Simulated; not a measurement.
# Tc of YbAs (Fm-3m) from its phonons, part 2 of 2

Aim: the phonon-mediated transition temperature of YbAs (Fm-3m) at ambient pressure, over a range of μ*. The cell shown first is a relaxed one, from steps not shown here.

DFT PBE, scalar-relativistic, plane waves, PAW.

So far, log mean phonon energy ħω_log (meV): step 2 (resistivity: q 2×2×2, k 6×6×6, scattering 12×12×12) 12.9.

### 3. Resistivity: q 3×3×3, k 9×9×9, scattering 12×12×12

The next rung changes the q mesh, which sets the reach of the force constants and couplings; the k mesh of the density and its response.

Input file input.yaml:

```yaml
crystal:
  lattice:
    - [0.0, 2.9027677777, 2.9027677777]
    - [2.9027677777, 0.0, 2.9027677777]
    - [2.9027677777, 2.9027677777, 0.0]
  atoms:
    - { symbol: Yb, position: [0.0, 0.0, 0.0] }
    - { symbol: As, position: [0.5, 0.5, 0.5] }
kpoints:
  mp_grid: { grid: [9, 9, 9] }
hamiltonian:
  xc: pbe
scf:
  occupations: { method: methfessel_paxton, width: 0.2 }
output:
  eigenvalues: true
phonons:
  method: dfpt
  qmesh: [3, 3, 3]
  temperatures: { t_max: 1000, t_step: 50 }
  qpath:
    path:
      - [[0.0, 0.0, 0.0], [0.5, 0.0, 0.5], [0.625, 0.25, 0.625]]
      - [[0.375, 0.375, 0.75], [0.0, 0.0, 0.0], [0.5, 0.5, 0.5], [0.5, 0.25, 0.75], [0.5, 0.0, 0.5]]
    npoints: 10
  electrical_resistivity:
    mesh: [12, 12, 12]
    temperatures: [20.0, 50.0, 77.0, 100.0, 150.0, 200.0, 300.0, 400.0, 600.0, 800.0]
  superconductivity: { mesh: [12, 12, 12] }
```

On the command line:

```sh
$ dft run input.yaml --threads 4 --pin off --max-ram 10240MiB --backend cpu --events-out ev --progress --plain --runs-dir out
```

Numbers of over 12 decimals in the logs are rounded to 6 here.

Output:

```text
[...]
Crystal: 2 atoms, lattice volume = 48.918 Å³
Basis set: ecut = 420 eV, 941 PW (Γ), exchange–correlation on 60×60×60 points (8 copies of the dense FFT grid, shifted against one another)
Bands: 24, of which v1, the nominal top of the filled ones, is band 20 counted from 1 (19 counted from 0)
Symmetry: 48 space group operations
k-points: 35 of 729
[...]
SCF iter   1: F=—  HF=-18654.160694 eV  |F-HF|=—  |Δ(HF+E_count)|=         —  Δρ=1.15e-1  dr2=6.94e0  ethr=3.10e-3  ⟨swp⟩=4.8  Hψ=3357  notcnv=0
[...]
SCF iter  17: F=-18653.387259 eV  HF=-18653.387259 eV  |F-HF|=3.64e-12  |Δ(HF+E_count)|=  7.28e-12  S|Δr|=    0.00e0  Δρ=3.84e-8  dr2=6.98e-13  ethr=1.00e-12  ⟨swp⟩=5.8  Hψ=4804  notcnv=0
SCF 1 converged in 17 iterations: F = -18653.387259 eV  dr2 = 6.98e-13
[...]
NSCF: frozen V_eff on 35 k-points
[...]
SCF iter   1: F=—  HF=-18654.160694 eV  |F-HF|=—  |Δ(HF+E_count)|=         —  Δρ=1.15e-1  dr2=6.94e0  ethr=3.10e-3  ⟨swp⟩=4.8  Hψ=3357  notcnv=0
[...]
SCF iter  17: F=-18653.387259 eV  HF=-18653.387259 eV  |F-HF|=7.28e-12  |Δ(HF+E_count)|=  7.28e-12  S|Δr|=    0.00e0  Δρ=3.84e-8  dr2=6.96e-13  ethr=1.00e-12  ⟨swp⟩=2.9  Hψ=2837  notcnv=0
SCF 2 converged in 17 iterations: F = -18653.387259 eV  dr2 = 6.96e-13
[...]
SCF converged after 17 iterations
[...]
Free energy (F): -18653.387259 eV
[...]
Internal energy: -18653.488150 eV  (E = F + TS)
E sigma→0 (E₀):  -18653.412482 eV
Entropy (-TS):   0.100891 eV (50.446 meV/atom)
Fermi energy:    11.490142 eV
[...]
--- Band table (eV; the first three rows and the last of 35) ---
  k-point 0: bands = [... 16 lower, 11.2792, 12.9473, 12.9473, 12.9473, 14.4493, 14.4493, 14.4493, 15.3403]
  k-point 1: bands = [... 16 lower, 11.2795, 12.0169, 12.4493, 12.4493, 14.6222, 14.7215, 14.7215, 16.0861]
  k-point 2: bands = [... 16 lower, 11.2802, 11.3898, 11.7493, 11.7493, 14.7718, 15.3188, 15.3188, 17.5229]
  k-point 34: bands = [... 16 lower, 11.2375, 11.2428, 11.3213, 11.3631, 15.3408, 15.9397, 16.6570, 18.2192]
[...]
ASR residual: 2.090e-5 → 0.000e0 eV/Å²; symmetrization residual: 2.412e-7 eV/Å²
  ASR residual per site (eV/Å²): 1.81e-5 2.09e-5
  Γ frequencies (cm⁻¹): 0.00 0.00 0.00 159.36 159.36 159.36
--- Phonons (arbitrary-q DFPT): 4 irreducible q on the 3×3×3 mesh ---
[...]
interpolated dispersion: 62 rows × 6 modes
[...]
--- Electrical resistivity: potentials and phonons of a 3×3×3 supercell ---
[...]
at the Fermi level of each mesh (of a tensor a third of its trace):
[...]
12×12×12                     1.7446              4.0251    0.1637    0.1897          12.898
          6×6×6                     1.5522              3.2235    0.1181    0.1565          13.029
          3×3×3                     0.8235              1.3275    0.0605    0.5872          12.749
  resistivity on the deck's mesh, µΩ·cm:
[...]
20.00     4.2437e-2              no     4.2437e-2     4.2437e-2     4.2437e-2       7.0875e-2         5.3477e-2
     50.00     8.1913e-1              no     8.1913e-1     8.1913e-1     8.1913e-1        1.0542e0         8.4584e-1
     77.00      2.1065e0              no      2.1065e0      2.1065e0      2.1065e0        2.4653e0          2.1125e0
    100.00      3.2749e0              no      3.2749e0      3.2749e0      3.2749e0        3.7143e0          3.2667e0
    150.00      5.7172e0              no      5.7172e0      5.7172e0      5.7172e0        6.3578e0          5.6890e0
    200.00      8.0472e0              no      8.0472e0      8.0472e0      8.0472e0        8.9186e0          8.0030e0
    300.00      1.2592e1              no      1.2592e1      1.2592e1      1.2592e1        1.3964e1          1.2515e1
    400.00      1.7150e1              no      1.7150e1      1.7149e1      1.7150e1        1.9059e1          1.7030e1
    600.00      2.6666e1              no      2.6666e1      2.6666e1      2.6666e1        2.9722e1          2.6415e1
    800.00      3.6991e1              no      3.6991e1      3.6991e1      3.6991e1        4.1294e1          3.6527e1
[...]
vibrations of 27 cells: unjudged by the run; compare a larger repeat
[...]
--- Superconductivity: potentials and phonons of a 3×3×3 supercell ---
           mesh         λ    ħω_log (meV)  μ* declared at (meV)
       12×12×12    0.1637          12.898               14.919
          6×6×6    0.1181          13.029               14.903
          3×3×3    0.0605          12.749               14.341
  λ by the species' shares of the modes' patterns: Yb 0.0739, As 0.0898
[...]
0.08      0.000         0.000    none_found    none_found    none_found    none_found     none_found
      0.10      0.000         0.000    none_found    none_found    none_found    none_found     none_found
      0.12      0.000         0.000    none_found    none_found    none_found    none_found     none_found
      0.13      0.000         0.000    none_found    none_found    none_found    none_found     none_found
      0.14      0.000         0.000    none_found    none_found    none_found    none_found     none_found
      0.16          -             -    none_found    none_found    none_found    none_found     none_found
      0.20          -             -    none_found    none_found    none_found    none_found     none_found
  none_found: no transition down to 0.1 K
[...]
vibrations of 27 cells: unjudged by the run; compare a larger repeat
[...]
```

Elapsed: 3.7 min, on 4 threads of Arm Neoverse V2, shared host; peak memory 3.4 GiB.

Numbers from this step:

```
zero point energy                                 : 0.04195 eV/cell
highest frequency, solved or plainly interpolated : 165 cm⁻¹
Debye temperature (second moment)                 : 222 K
resistivity at 300 K                              : 12.59 μΩ cm
coupling constant λ                               : 0.1637
density of states at the Fermi level              : 1.745 states/eV a spin and cell
transport coupling constant λ_tr                  : 0.1897, 0.1897, 0.1897 (xx, yy, zz)
Drude plasma energy                               : 4.025, 4.025, 4.025 eV (xx, yy, zz)
resistivity times mean free path                  : 9.359, 9.359, 9.359 × 10⁻¹⁶ Ω m² (xx, yy, zz)
second-moment phonon energy ħω₂                   : 14.92 meV
coupling λ by branch                              : 0.0293, 0.0244, 0.0203, 0.0398, 0.0288, 0.0212 (branches by rank of frequency)
```

An empty cell: under 1 mK by a formula, or no transition down to the floor of the Eliashberg search. Transition temperatures:

```tsv
μ*	McMillan Tc (K)	Allen–Dynes Tc (K)
0.08	-	-
0.1	-	-
0.12	-	-
0.13	-	-
0.14	-	-
0.16	-	-
0.2	-	-
```

### 4. Resistivity: q 4×4×4, k 12×12×12, scattering 16×16×16

The next rung changes the q mesh, which sets the reach of the force constants and couplings; the k mesh of the density and its response; the scattering mesh, which samples the Fermi surface.

input.yaml, the sections that differ from step 3:

```yaml
kpoints:
  mp_grid: { grid: [12, 12, 12] }
phonons:
  method: dfpt
  qmesh: [4, 4, 4]
  temperatures: { t_max: 1000, t_step: 50 }
  qpath:
    path:
      - [[0.0, 0.0, 0.0], [0.5, 0.0, 0.5], [0.625, 0.25, 0.625]]
      - [[0.375, 0.375, 0.75], [0.0, 0.0, 0.0], [0.5, 0.5, 0.5], [0.5, 0.25, 0.75], [0.5, 0.0, 0.5]]
    npoints: 10
  electrical_resistivity:
    mesh: [16, 16, 16]
    temperatures: [20.0, 50.0, 77.0, 100.0, 150.0, 200.0, 300.0, 400.0, 600.0, 800.0]
  superconductivity: { mesh: [16, 16, 16] }
# crystal, hamiltonian, scf, output: as in step 3
```

Output:

```text
[...]
Crystal: 2 atoms, lattice volume = 48.918 Å³
Basis set: ecut = 420 eV, 941 PW (Γ), exchange–correlation on 60×60×60 points (8 copies of the dense FFT grid, shifted against one another)
Bands: 24, of which v1, the nominal top of the filled ones, is band 20 counted from 1 (19 counted from 0)
Symmetry: 48 space group operations
k-points: 72 of 1728
[...]
SCF iter   1: F=—  HF=-18654.160786 eV  |F-HF|=—  |Δ(HF+E_count)|=         —  Δρ=1.15e-1  dr2=6.93e0  ethr=3.10e-3  ⟨swp⟩=4.6  Hψ=6911  notcnv=0
[...]
SCF iter  17: F=-18653.387244 eV  HF=-18653.387244 eV  |F-HF|=7.28e-12  |Δ(HF+E_count)|=  4.37e-11  S|Δr|=    0.00e0  Δρ=7.77e-8  dr2=2.21e-12  ethr=1.00e-12  ⟨swp⟩=7.1  Hψ=10010  notcnv=0
SCF 1 converged in 17 iterations: F = -18653.387244 eV  dr2 = 2.21e-12
[...]
SCF iter   1: F=—  HF=-18654.160786 eV  |F-HF|=—  |Δ(HF+E_count)|=         —  Δρ=1.15e-1  dr2=6.93e0  ethr=3.10e-3  ⟨swp⟩=4.6  Hψ=6911  notcnv=0
[...]
SCF iter  17: F=-18653.387244 eV  HF=-18653.387244 eV  |F-HF|=7.28e-12  |Δ(HF+E_count)|=  4.37e-11  S|Δr|=    0.00e0  Δρ=7.75e-8  dr2=2.20e-12  ethr=1.00e-12  ⟨swp⟩=4.0  Hψ=5949  notcnv=0
SCF 2 converged in 17 iterations: F = -18653.387244 eV  dr2 = 2.20e-12
[...]
SCF converged after 17 iterations
[...]
Free energy (F): -18653.387244 eV
[...]
Internal energy: -18653.491356 eV  (E = F + TS)
E sigma→0 (E₀):  -18653.413272 eV
Entropy (-TS):   0.104112 eV (52.056 meV/atom)
Fermi energy:    11.498570 eV
[...]
--- Band table (eV; the first three rows and the last of 72) ---
  k-point 0: bands = [... 16 lower, 11.2861, 12.9488, 12.9488, 12.9488, 14.4504, 14.4504, 14.4504, 15.3410]
  k-point 1: bands = [... 16 lower, 11.2863, 12.3139, 12.6332, 12.6332, 14.5921, 14.6183, 14.6183, 15.8108]
  k-point 2: bands = [... 16 lower, 11.2867, 11.5881, 12.0792, 12.0792, 14.6799, 14.9847, 14.9847, 16.7597]
  k-point 71: bands = [... 16 lower, 11.2451, 11.2451, 11.3285, 11.3612, 15.7820, 15.7820, 16.1907, 18.2430]
[...]
ASR residual: 3.787e-5 → 0.000e0 eV/Å²; symmetrization residual: 1.375e-7 eV/Å²
  ASR residual per site (eV/Å²): 3.79e-5 2.05e-5
  Γ frequencies (cm⁻¹): 0.00 0.00 0.00 159.77 159.77 159.77
--- Phonons (arbitrary-q DFPT): 8 irreducible q on the 4×4×4 mesh ---
[...]
interpolated dispersion: 62 rows × 6 modes
[...]
--- Electrical resistivity: potentials and phonons of a 4×4×4 supercell ---
[...]
at the Fermi level of each mesh (of a tensor a third of its trace):
[...]
16×16×16                     1.7051              3.9897    0.1640    0.1857          12.373
          8×8×8                     1.7806              3.6021    0.1311    0.1734          12.232
          4×4×4                     1.4442              2.7710    0.0959    0.1614          12.736
  resistivity on the deck's mesh, µΩ·cm:
[...]
20.00     4.8639e-2              no     4.8639e-2     4.8639e-2     4.8638e-2       7.9656e-2         6.9686e-2
     50.00     8.3790e-1              no     8.3790e-1     8.3790e-1     8.3790e-1        1.0722e0         8.8188e-1
     77.00      2.1242e0              no      2.1242e0      2.1242e0      2.1242e0        2.4764e0          2.1538e0
    100.00      3.2843e0              no      3.2843e0      3.2843e0      3.2843e0        3.7139e0          3.3072e0
    150.00      5.7020e0              no      5.7020e0      5.7020e0      5.7020e0        6.3270e0          5.7236e0
    200.00      8.0044e0              no      8.0044e0      8.0044e0      8.0044e0        8.8519e0          8.0303e0
    300.00      1.2489e1              no      1.2489e1      1.2489e1      1.2489e1        1.3806e1          1.2528e1
    400.00      1.6985e1              no      1.6985e1      1.6985e1      1.6985e1        1.8785e1          1.7032e1
    600.00      2.6373e1              no      2.6373e1      2.6373e1      2.6373e1        2.9151e1          2.6414e1
    800.00      3.6545e1              no      3.6545e1      3.6545e1      3.6545e1        4.0349e1          3.6526e1
[...]
vibrations of 64 cells: unjudged by the run; compare a larger repeat
[...]
--- Superconductivity: potentials and phonons of a 4×4×4 supercell ---
           mesh         λ    ħω_log (meV)  μ* declared at (meV)
       16×16×16    0.1640          12.373               14.708
          8×8×8    0.1311          12.232               14.506
          4×4×4    0.0959          12.736               14.429
  λ by the species' shares of the modes' patterns: Yb 0.0747, As 0.0893
[...]
0.08      0.000         0.000    none_found    none_found    none_found    none_found     none_found
      0.10      0.000         0.000    none_found    none_found    none_found    none_found     none_found
      0.12      0.000         0.000    none_found    none_found    none_found    none_found     none_found
      0.13      0.000         0.000    none_found    none_found    none_found    none_found     none_found
      0.14      0.000         0.000    none_found    none_found    none_found    none_found     none_found
      0.16          -             -    none_found    none_found    none_found    none_found     none_found
      0.20          -             -    none_found    none_found    none_found    none_found     none_found
  none_found: no transition down to 0.1 K
[...]
vibrations of 64 cells: unjudged by the run; compare a larger repeat
[...]
```

Run time: 18 min. Hardware: 4 threads; peak memory 7.6 GiB; 72 min of CPU time.

This step gave:

```yaml
zero_point_energy: 0.04186 eV/cell
highest_frequency_solved_or_plainly_interpolated: 165.1 cm⁻¹
resistivity_at_300_k: 12.49 μΩ cm
coupling_constant_lambda: 0.164
density_of_states_at_the_fermi_level: 1.705 states/eV a spin and cell
log_mean_phonon_energy_omega_log: 12.37 meV
transport_coupling_constant_lambda_tr: 0.1857, 0.1857, 0.1857 (xx, yy, zz)
drude_plasma_energy: 3.99, 3.99, 3.99 eV (xx, yy, zz)
resistivity_times_mean_free_path: 9.459, 9.459, 9.459 × 10⁻¹⁶ Ω m² (xx, yy, zz)
second_moment_phonon_energy_omega: 14.71 meV
coupling_lambda_by_branch: 0.0308, 0.0247, 0.0204, 0.0401, 0.0278, 0.0203 (branches by rank of frequency)
```

An empty cell: under 1 mK by a formula, or no transition down to the floor of the Eliashberg search. Transition temperatures:

```tsv
μ*	McMillan Tc (K)	Allen–Dynes Tc (K)
0.08	-	-
0.1	-	-
0.12	-	-
0.13	-	-
0.14	-	-
0.16	-	-
0.2	-	-
```

The Eliashberg function α²F has structure finer than the step of the table below, so its rows give means over 0.5 meV, whole bins alone (the curve runs from 0.08 to 20.4 meV). Peaks (meV: height): α²F 12.24: 0.0659, 16.56: 0.223, 19.75: 0.531; α²F tr 12.24: 0.0901, 16.56: 0.317, 19.75: 0.483.

The Eliashberg function α²F by phonon energy; means over each step:

```tsv
phonon energy (meV)	α²F	α²F tr
0.5	3.0e-6	0
1.0	1.3e-4	5.0e-6
1.5	0.00101	2.4e-4
2.0	0.00185	6.3e-4
2.5	0.00301	0.00157
3.0	0.00386	0.00253
3.5	0.00487	0.00373
4.0	0.00573	0.00489
4.5	0.00646	0.00587
5.0	0.00738	0.00697
5.5	0.00840	0.00794
6.0	0.0104	0.00961
6.5	0.0140	0.0123
7.0	0.0245	0.0211
7.5	0.0422	0.0371
8.0	0.0455	0.0434
8.5	0.0510	0.0535
9.0	0.0531	0.0605
9.5	0.0580	0.0685
10.0	0.0523	0.0615
10.5	0.0511	0.0623
11.0	0.0453	0.0569
11.5	0.0362	0.0422
12.0	0.0554	0.0724
12.5	0.0480	0.0694
13.0	0.0198	0.0313
13.5	0.00422	0.00753
14.0	8.7e-5	1.7e-4
14.5	0	0
15.0	0	0
15.5	0	0
16.0	0.0304	0.0410
16.5	0.191	0.267
17.0	0.180	0.239
17.5	0.181	0.233
18.0	0.182	0.228
18.5	0.184	0.225
19.0	0.196	0.217
19.5	0.311	0.301
20.0	0.143	0.133
```

The Eliashberg function α²F has structure finer than the step of the table below, so its rows give means over 1 meV, whole bins alone (the curve runs from 0.08 to 20.4 meV). Peaks (meV: height): α²F 12.2: 0.0659, 16.6: 0.223, 19.8: 0.531; Yb 9.5: 0.0496, 12.2: 0.0608, 19.8: 0.149; As 16.6: 0.211, 19.8: 0.382.

Eliashberg function α²F against phonon energy; means over each step:

```tsv
phonon energy (meV)	α²F	Yb	As
1	2.3e-4	1.6e-4	6.7e-5
2	0.00196	0.00135	5.9e-4
3	0.00389	0.00271	0.00116
4	0.00572	0.00399	0.00172
5	0.00737	0.00519	0.00217
6	0.0106	0.00753	0.00304
7	0.0263	0.0191	0.00719
8	0.0460	0.0340	0.0119
9	0.0547	0.0419	0.0127
10	0.0531	0.0435	0.00957
11	0.0433	0.0379	0.00546
12	0.0519	0.0471	0.00486
13	0.0214	0.0198	0.00158
14	5.8e-4	5.6e-4	2.1e-5
15	0	0	0
16	0.0602	0.00239	0.0579
17	0.183	0.0170	0.166
18	0.185	0.0274	0.158
19	0.205	0.0476	0.157
```

### 5. Outcome

| Property | Result |
| --- | --- |
| meshes | q 4×4×4, k 12×12×12, scattering 16×16×16 |
| coupling constant λ | 0.164 |
| log mean phonon energy ħω_log | 12.4 meV |

What this shows: In the last run (PBE, q 4×4×4, k 12×12×12, scattering 16×16×16), with λ = 0.16 and ħω_log = 12.4 meV, Tc at μ* = 0.13 is under 1 mK by the formulas. In that run Allen and Dynes's formula gives no transition above 0.05 K at μ* = 0.10 or more. By the run's own test λ is not converged in the fine mesh: it moves by 20 % between the two finest, and by up to 28 % in the other runs. The run's transport test calls it not converged in the mesh; ρ(300 K) moves by 9 % in the component that moves most. Over the runs, λ takes the values 0.160, 0.164 and 0.164, in the order shown. In this family the pairing and the mass enhancement may come from spin or valence fluctuations and not from phonons. μ* is a typed number, phonons are harmonic, and spin fluctuations are left out; with λ this near or under μ*(1 + 0.62 λ), the formulas give Tc only to its order of magnitude, or none.

[Logs are printed without paths, hosts, clocks, repeated set-up lines and the standing remarks that a program may print on its own settings, such as how far it seeks lower states.]

[Hosts, paths, dates, database ids (printed as entryN), source tags and the programs' standing remarks are cut or masked in the printed files.]
